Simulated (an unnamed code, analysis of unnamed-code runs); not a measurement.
# The substitutional impurity C_As in AlAs (F-43m) at charge 0, part 2 of 2

One charge state (0) of a substitutional impurity in AlAs (F-43m), run in a cell of 64 host atoms with 1 As taken out and 1 C put in.

unnamed code; plane-wave PAW DFT, PBE; relaxation and single points of a defect supercell.

So far: Starting point; Geometry, PBE.

## 3. Single point on the relaxed structure

Level of this step: plane-wave PAW DFT, PBE; single point of a neutral defect supercell on the structure relaxed with PBE (unnamed code).

Defect states can disperse in a cell of this size, so the energy is taken again at a 2×2×2 shifted mesh, on the relaxed structure. This run also reports how far each state near the gap is spread, and the spin density at the nuclei.

The sampling is now a 2×2×2 shifted mesh.

File q0_M1.point/input.yaml:

```yaml
crystal:
  checkpoint: "../q0_M1.relax_smeared.run"
  host: checkpoint
basis:
  ecutwfc: 420
  xc_grid: 2
hamiltonian:
  xc: pbe
kpoints:
  mp_grid: { grid: [2, 2, 2], shift: [0.5, 0.5, 0.5] }
magnetization:
  spin_polarized: true
  initial_magnetization: 1
  spin_locking: { lock_magnetization: hard }
scf:
  occupations: { method: fermi_dirac, width: 0.01 }
  max_iter: 60
output:
  forces: true
  eigenvalues: true
  charged_corrections:
    epsilon: 9.5
    static_epsilon: 11.56
    defect_position: [0.375, 0.375, 0.375]
  eigenstates: { localisation: true }
  populations: true
  efg: {}
  band_densities: [{ bands: [v1, v1] }, { bands: [c1, c1] }]
  write_density: true
  write_potential: true
  volumetric_format: npy
checkpoint:
  read: "../q0_M1.relax_smeared.run"
  write: "../q0_M1.point.run"
  compress: false
  write_wavefunctions: false
  write_every: 100000
```

On the command line:

```sh
$ dft run input.yaml --threads 8 --pin off --max-ram 14131MiB --backend cpu --events-out ev --progress --plain --runs-dir out
```

Numbers of over 12 decimals in the logs are rounded to 6 here.

The program printed:

```text
[...]
Warning: at least one further symmetry operation maps every atom of the structure, as the run holds it, onto an atom to within 1.12e-5 (fractional), and is not used: to satisfy it, and what else the atoms miss by up to 2.00e-5, twice [...]
crystal.checkpoint: the structure is that of <dir>, a `relax` run, at its step 9: its result, under pbe at a charge of 0 e; 64 atoms read, 0 with a starting moment; crystal.structure_sha256 for this input is
[...]
Crystal: 64 atoms, lattice volume = 1503.393 Å³
Basis set: ecut = 420 eV, 29423 PW (Γ), exchange–correlation on 160×160×160 points (8 copies of the dense FFT grid, shifted against one another)
Bands: 347, of which v1, the nominal top of the filled ones, is band 283 counted from 1 (282 counted from 0)
Symmetry: 1 space group operations
[...]
k-points: 4 of 8 (time reversal used)
[...]
Starting moments: Σ|m| = 1 μB on 64 of 64 sites; this step starts from the density that it was given
[...]
iter 1 solved again at ethr=1.90e-5 eV; its pass at ethr=3.10e-3 eV (dr2=1.07e-1 eV) is discarded
[...]
SCF iter   8: F=-168019.916301 eV  HF=-168019.916301 eV  |F-HF|=2.70e-8  |Δ(HF+E_count)|=   8.17e-7  Δρ=6.37e-7 (↑6.16e-7 ↓6.37e-7)  dr2=3.62e-8  dr2_m=1.55e-10  M=1.000 μB ∫|m|=1.038 μB  ethr=1.77e-11  ⟨swp⟩=11.6  Hψ=18648  notcnv=0
SCF 1 converged in 8 iterations: F = -168019.916301 eV  dr2 = 3.62e-8
[...]
SCF converged after 8 iterations
Stability checked in part: among states of this total moment the steps that led to this state did not find it unstable. No probe was made; neither looks for a lower state of another moment (fixed_total_moment; see scf.lower_state_search)
Magnetization: 1.0000 μB (283.0000 up, 282.0000 down)
Absolute magnetization: 1.0321 μB (∫|ρ↑−ρ↓|, with the PAW one-centre terms)
[...]
Per-site moments (μB) at R_I (Å): [(0.00167699, 1.024915), (0.00256264, 1.021540), (0.00256277, 1.021540), [... 61 left out ...]
Free energy (F): -168019.916301 eV
[...]
Internal energy: -168019.907304 eV  (E = F + TS)
E sigma→0 (E₀):  -168019.911802 eV
Entropy (-TS):   -0.008998 eV (-0.141 meV/atom)
Fermi energy:    5.742753 (↑ 6.735237, ↓ 5.742753) eV
[...]
--- Forces (eV/Å), atoms counted from 1 ---
  atom   1  Al    -0.02702782    -0.02677762     0.02682739
  atom   2  Al    -0.03522123    -0.02935961     0.02931409
  [... 5 atoms left out ...]
  atom   8  C      0.01897268     0.01773701    -0.01779681
  [... 3 atoms left out ...]
  atom  12  Al     0.00073568    -0.03329304    -0.00056695
  [... 1 atom left out ...]
  atom  14  As     0.02837427     0.01271888     0.00379215
  atom  15  As    -0.00382294     0.01256895    -0.02830627
  [... 3 atoms left out ...]
  atom  19  Al     0.00067809     0.00074027     0.03329553
  [... 1 atom left out ...]
  atom  21  As     0.02826732    -0.00377451    -0.01268122
  [... 9 atoms left out ...]
  atom  31  As     0.05204677     0.00509580    -0.00512262
  [... 2 atoms left out ...]
  atom  34  Al    -0.03413646     0.00109450    -0.00108181
  [... 11 atoms left out ...]
  atom  46  As     0.00519804     0.00502342    -0.05201435
  [... 10 atoms left out ...]
  atom  57  Al    -0.03171712    -0.03146259     0.03127132
  [... 7 atoms left out ...]
  max |Σ_I F_I| component: 4.18e-6 eV/Å
--- PAW observables at the nuclei: V_zz in 10²¹ V/m², potentials from the cell's mean, atoms counted from 1 ---
  [... 14 lines on atoms farther from the defect left out ...]
  atom   8  C  V_zz =    +0.071392   η = 0.0116   by run symmetry: allowed
            electrostatic potential = -413.947621 V   contact ρ = 868.095847 e/Å³   contact ρ_s (e/Å³): all electrons +0.002286, valence +0.010940
  [... 6 lines on atoms farther from the defect left out ...]
  atom  12  Al V_zz =    -3.551032   η = 0.0417   by run symmetry: allowed
[...]
atom  14  As V_zz =    -1.949260   η = 0.5762   by run symmetry: allowed
[...]
atom  15  As V_zz =    -1.948636   η = 0.5757   by run symmetry: allowed
[...]
atom  19  Al V_zz =    -3.550877   η = 0.0417   by run symmetry: allowed
[...]
atom  21  As V_zz =    -1.949085   η = 0.5762   by run symmetry: allowed
[...]
atom  31  As V_zz =    +2.530316   η = 0.3928   by run symmetry: allowed
[...]
atom  34  Al V_zz =    -3.549279   η = 0.0419   by run symmetry: allowed
[...]
atom  46  As V_zz =    +2.529655   η = 0.3950   by run symmetry: allowed
[...]
atom  57  Al V_zz =    -3.400278   η = 0.0002   by run symmetry: allowed
[...]
--- Band table (eV; the first three rows and the last of 8) ---
[...]
[... further k-points left out ...]
--- Löwdin populations: 64 sites ---
  site symbol       q [e]    m [muB]
     0     Al      2.6107     0.0003
     1     Al      2.6230     0.0011
  [... 5 atoms left out ...]
     7      C      5.0668     0.0156
  [... 3 atoms left out ...]
    11     Al      2.4657    -0.0005
  [... 1 atom left out ...]
    13     As     15.3283     0.0340
    14     As     15.3283     0.0341
  [... 3 atoms left out ...]
    18     Al      2.4657    -0.0005
  [... 1 atom left out ...]
    20     As     15.3283     0.0341
  [... 9 atoms left out ...]
    30     As     15.3305     0.0276
  [... 2 atoms left out ...]
    33     Al      2.4657    -0.0005
  [... 11 atoms left out ...]
    45     As     15.3305     0.0276
  [... 10 atoms left out ...]
    56     Al      2.4678    -0.0008
  [... 7 atoms left out ...]
  spilling = 0.002860 (of n_electrons = 565.000000)
--- Band densities, each state counted as filled ---
  window                                       electrons  max residual (eV)  cut levels
  bands: [v1, v1]                    1.000000 + 1.000000             5.3e-8           2
  bands: [c1, c1]                    1.000000 + 1.000000             3.2e-4           2
```

Wall time 5.4 min (8 threads of Arm Neoverse N1, shared host); peak memory 9.5 GiB; 42 min of CPU time.

Under PBE at a 2×2×2 shifted mesh the largest force component on this structure is 0.05 eV/Å.

From eigenstates.tsv, first k-point; energies on the run's zero. The participation number counts the atoms that a state is spread over, of 64; bands count from 0.

| spin | band | energy (eV) | occupation | participation | largest share on | share |
| --- | --- | --- | --- | --- | --- | --- |
| down | 277 | 5.204 | 1.00 | 48.7 | As7 | 0.04 |
| down | 278 | 5.408 | 1.00 | 43.4 | As53 | 0.05 |
| down | 279 | 5.408 | 1.00 | 43.4 | As31 | 0.06 |
| down | 280 | 5.463 | 1.00 | 41.1 | As14 | 0.04 |
| down | 281 | 5.732 | 0.74 | 49.5 | As46 | 0.03 |
| down | 282 | 5.732 | 0.74 | 49.5 | As40 | 0.03 |
| down | 283 | 7.744 | 0.00 | 58.1 | Al34 | 0.03 |
| down | 284 | 7.744 | 0.00 | 58.1 | Al19 | 0.03 |
| down | 285 | 7.813 | 0.00 | 52.7 | Al10 | 0.03 |
| down | 286 | 7.951 | 0.00 | 53.8 | Al1 | 0.04 |
| down | 287 | 8.275 | 0.00 | 43.7 | Al9 | 0.05 |
| up | 277 | 5.186 | 1.00 | 48.6 | As7 | 0.04 |
| up | 278 | 5.391 | 1.00 | 43.5 | As53 | 0.05 |
| up | 279 | 5.391 | 1.00 | 43.5 | As31 | 0.06 |
| up | 280 | 5.445 | 1.00 | 41.2 | As14 | 0.04 |
| up | 281 | 5.714 | 1.00 | 49.5 | As46 | 0.03 |
| up | 282 | 5.714 | 1.00 | 49.5 | As40 | 0.03 |
| up | 283 | 7.740 | 0.00 | 58.1 | Al34 | 0.03 |
| up | 284 | 7.740 | 0.00 | 58.1 | Al19 | 0.03 |
| up | 285 | 7.807 | 0.00 | 52.4 | Al10 | 0.03 |
| up | 286 | 7.942 | 0.00 | 53.7 | Al1 | 0.04 |
| up | 287 | 8.267 | 0.00 | 43.5 | Al9 | 0.05 |

Valence electrons by atom (Löwdin), nearest atoms first, with the excess over far atoms of the same element, which can also hold differences between inequivalent host sites (the log counts sites from 0):

| atom | distance from the centre (Å) | electrons | excess |
| --- | --- | --- | --- |
| C8 | 0.01 | 5.067 | - |
| Al12 | 2.03 | 2.466 | -0.147 |
| Al19 | 2.04 | 2.466 | -0.147 |
| Al34 | 2.04 | 2.466 | -0.147 |
| Al57 | 2.04 | 2.468 | -0.144 |
| As14 | 3.94 | 15.328 | 0.000 |
| As31 | 3.94 | 15.331 | 0.003 |
| As15 | 3.94 | 15.328 | 0.000 |

The atoms' spheres hold 0.55 of the 1 μB, none over 0.02 μB.

Contact couplings A = (2/3) μ0 ge μB gN μN ρs / (2S h), for each element's most abundant magnetic isotope:

| atom | isotope | distance from the centre (Å) | contact spin density (e/Å³) | A (MHz) |
| --- | --- | --- | --- | --- |
| Al41 | 27Al | 4.72 | -0.0293 | -5.1 |
| Al49 | 27Al | 4.73 | -0.0293 | -5.1 |
| Al25 | 27Al | 4.72 | -0.0293 | -5.1 |
| Al50 | 27Al | 4.73 | -0.0284 | -4.9 |
| Al42 | 27Al | 4.72 | -0.0284 | -4.9 |
| Al44 | 27Al | 4.73 | -0.0284 | -4.9 |
| Al51 | 27Al | 4.73 | -0.0284 | -4.9 |
| Al27 | 27Al | 4.72 | -0.0284 | -4.9 |
| Al28 | 27Al | 4.73 | -0.0284 | -4.9 |
| Al10 | 27Al | 6.19 | -0.0283 | -4.9 |

Spin density in the ac plane at fractional y = 0.375, through the centre, with atoms of As and C within 0.45 Å of it.

Ten even steps from '0' (-1.20 × 1e-3 e/Å³) to '9' (7.27 × 1e-3 e/Å³), each cell a mean:
```
11111111122355421111111111223332
11111111223457742111111112223443
11111111244103542111111123310243
11111111256323321111111123421222
11111111246754321111111112343221
11112211123332211111111111222211
11123432111111111122222111111111
12234764211111112233333211111111
23320364211111112331133211111111
24630233211111112441133211111111
23665322111111112344332211111111
12333221111111111222222111112211
11111111111222211111111112234442
21111111112355321111111123335774
21111111124798421111111135510474
21111111125874211111111135731343
11111111112332111111111124664332
11112221111111111112222112233211
11233443211111111223454211111111
22333554211111112333476321111111
23320243211111113440045321111111
23432332111111113563223211111111
12333322111111112455321111111111
11122211111222211222221111111111
```
Columns run along a (11.5 Å), rows up along c (11.5 Å). Atoms in or near the plane, at fractional coordinates: As at (0.13, 0.13), C at (0.38, 0.37), As at (0.13, 0.62), As at (0.37, 0.87), As at (0.62, 0.13), As at (0.87, 0.37), As at (0.62, 0.62), As at (0.88, 0.87).

Electrostatic potential energy in the ac plane at fractional y = 0.375, through the centre, with atoms of As and C within 0.45 Å of it. With pseudopotentials it is smooth inside the atoms' cores, unlike the true potential.

Ten even steps from '0' (-12 eV) to '9' (12 eV), each cell a mean:
```
88888888887556788888888887755678
88899988862231478899998886223137
89999998841996168999999884199616
88999998841784168899999884178416
88899988874112578889988887411257
88888888888777888888888888877788
88766778888888888876677888888888
87312137888999888621215788899988
85179715889999987239942789999998
85179615888898887338932788999998
87412147788888887621126788899988
88776777777888777776678888888888
88888887667887767788888888755678
88899887776324777888998886223147
89999888872000588889999884199616
88999888873001688889999884178416
88899887777556777788998887411257
88888887667888766788888888877788
87754577777888777764467888888888
86224226888888887413414788999988
85189815889999987249951789999998
85147416889999987326723788999998
87532357888999888742246888899888
88887888888888888887788888888888
```
Columns run along a (11.5 Å; values clipped at the 3rd and 97th percentile), rows up along c (11.5 Å). Atoms in or near the plane, at fractional coordinates: As at (0.13, 0.13), C at (0.38, 0.37), As at (0.13, 0.62), As at (0.37, 0.87), As at (0.62, 0.13), As at (0.87, 0.37), As at (0.62, 0.62), As at (0.88, 0.87).

Valence density in the ac plane at fractional y = 0.375, through the centre, with atoms of As and C within 0.45 Å of it. It is the smooth field of the valence electrons, not physical close to the nuclei.

Ten steps, logarithmic in the rise over the least value, from '0' (0 e/Å³) to '9' (25 e/Å³), each cell a mean:
```
00000000011121100000000001112110
00000000113554210000000011355421
00000000125897310000000012589731
00000000124786310000000012478631
00000000012333210000000001233311
00000000001111100000000000111110
00111110000000000111111000000000
01245421000000001134531100000000
12489741000000001258962100000000
12479731100000001258962100000000
01234321000000001124431100000000
00111111000000000111111000000000
00000000011111100000000001112110
00000000012333210000000011355421
00000000123444210000000012589731
00000000113443210000000012478631
00000000012222110000000001233321
00000000001111000000000000111110
01122211000000001112211000000000
01356521000000001246642100000000
12489842100000001269963100000000
01368631000000001257852100000000
01123211000000000122321100000000
00011110000000000011110000000000
```
Columns run along a (11.5 Å), rows up along c (11.5 Å). Atoms in or near the plane, at fractional coordinates: As at (0.13, 0.13), C at (0.38, 0.37), As at (0.13, 0.62), As at (0.37, 0.87), As at (0.62, 0.13), As at (0.87, 0.37), As at (0.62, 0.62), As at (0.88, 0.87).

## 4. Results

| Property | Result |
| --- | --- |
| charge | 0 |
| total moment | 1.00 μB, locked in the input |
| energy gained in the first finished relaxation of this state as set up | 3.20 eV, from the randomly displaced start |
| largest displacement from the ideal sites | 0.44 Å |
| neighbours of C8 | Al 2.04, Al 2.04, Al 2.04, Al 2.04, As 3.95, As 3.95, As 3.95, As 3.95, As 3.95, As 3.95, As 3.95, As 3.95, As 3.95, As 3.95 Å |
| move of C8 off its site | 0.00 Å |
| states at the filling edge | filled in part |

What this shows: At charge 0 the cell relaxes by 3.20 eV from its start (a figure that depends in part on that start) in its first finished relaxation; after the last one (PBE) atoms stand up to 0.44 Å from the ideal sites. place-levels (PBE) holds charge 0 at 1 μB, and puts (0/−1) at 0.05 eV above the valence top, with a gap of 1.50 eV. The energy fell by 3.197 eV from the randomly displaced start; against the sites as typed, Al19 ends farthest off, by 0.44 Å, once the mean shift is taken out. Under PBE at a 2×2×2 shifted mesh, some levels at the filling edge are filled in part, under a smearing of 0.01 eV. Under PBE the spin or a carrier reads as spread out; as far as it is, those hyperfine couplings shrink as the cell grows and aren't those of a centre alone. What this leaves open: PBE makes the gap too small and tends to spread out bound carriers.

[Logs are printed without paths, hosts, clocks, repeated set-up lines and the standing remarks that a program may print on its own settings, such as how far it seeks lower states.]

[Hosts, paths, dates, database ids (printed as entryN), source tags and the programs' standing remarks are cut or masked in the printed files.]

[A defect's name tells the site on which it was built; relaxed atoms can leave that site.]

[For some hosts the program warned that the k-mesh of the response run may be too coarse for force constants and the static dielectric constant; such warnings are not shown here.]
